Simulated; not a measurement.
# AlAs (F-43m): vibrational entropy S against temperature, fitted and tested on a withheld row

System: AlAs (F-43m), 1 Al and 1 As in the cell. Cell as run: a = 4.051, b = 4.051, c = 4.051 Å, angles 60.0, 60.0, 60.0°, 2 atoms. From the study “Lattice dynamics of AlAs (F-43m)”.

Method: DFT PBE, scalar-relativistic, plane waves, PAW. Settings shared by all rows: cutoff 420 eV, 8×8×8 k-mesh, 4×4×4 q-mesh, fixed occupations. The program's warnings: phonon interpolation lacks quadrupole term. Without the field, the optical modes at Γ form one degenerate level at 346 cm⁻¹. With the macroscopic field of the longitudinal modes the top of the zone-centre spectrum lies at 381 cm⁻¹, against 346 cm⁻¹ without it. These are harmonic frequencies at zero temperature: anharmonic shifts, linewidths and thermal expansion are left out.

Harmonic thermodynamic functions per atom, from the density of states. Interpolated from a 4×4×4 q mesh.

Results; the value marked ? is withheld:

```
temperature (K)  vibrational entropy S (J/mol-atom/K)
              0                                  0.00
             50                                  2.58
            100                                  8.43
            200                                 19.46
            300                                 27.96
            400                                     ?
            500                                 39.79
            600                                 44.17
            700                                 47.92
            800                                 51.18
            900                                 54.08
           1000                                 56.67
```

Q: Choose a law, fit it, and give the withheld vibrational entropy S (temperature = 400 K).

**Law.** At high temperature the harmonic entropy is S = 3R [ln(T/θ₀) + 1] + b/T², with kθ₀ the geometric mean of ħω, so S − 3R ln T is a straight line in 1/T² (3R = 24.943 J/(mol K), T in K). Only rows from 300 K up are used. In symbols, S − 3R ln T = c0 + c1 (10⁴/T²), with vibrational entropy S in J/mol-atom/K.

**Fit.** Least squares on 7 rows: the means are 0.0338953 for 10⁴/T² and -115.314 for S − 3R ln T; the sums about the means are Sxx = 0.00758787 and Sxy = 0.0988508. So c1 = Sxy/Sxx = 13.0275 and c0 = -115.314 − c1 × 0.0338953 = -115.755.

| temperature (K) | 10⁴/T² | S − 3R ln T | computed | fit | computed − fit |
| --- | --- | --- | --- | --- | --- |
| 300 | 0.11111 | -114.3117 | 27.96 | 27.964 | -0.004 |
| 500 | 0.04 | -115.2235 | 39.79 | 39.780 | 0.010 |
| 600 | 0.027778 | -115.3912 | 44.17 | 44.168 | 0.002 |
| 700 | 0.020408 | -115.4862 | 47.92 | 47.917 | 0.003 |
| 800 | 0.015625 | -115.5569 | 51.18 | 51.185 | -0.005 |
| 900 | 0.012346 | -115.5949 | 54.08 | 54.081 | -0.001 |
| 1000 | 0.01 | -115.6329 | 56.67 | 56.678 | -0.008 |

The intercept is 3R (1 − ln θ₀), so θ₀ = exp(1 − c0/3R) = 282 K, or 196 cm⁻¹.

**Prediction.** At temperature = 400 K, 10⁴/T² = 0.0625, the fit gives S − 3R ln T = -114.9408, so the law predicts 34.507 J/mol-atom/K. The computed value is 34.52 J/mol-atom/K, 0.013 above the prediction (under 0.1 % of it). The row lies between fitted rows, so this is an interpolation.

Run time: 71 s on 4 threads of Arm Neoverse V1, shared host (DFPT phonons, PBE, AlAs, 2 atoms, k-mesh 8×8×8, cutoff 420 eV, q-mesh 4×4×4).

[Logs are printed without paths, hosts, clocks, repeated set-up lines and the standing remarks that a program may print on its own settings, such as how far it seeks lower states.]

[Hosts, paths, dates, database ids (printed as entryN), source tags and the programs' standing remarks are cut or masked in the printed files.]
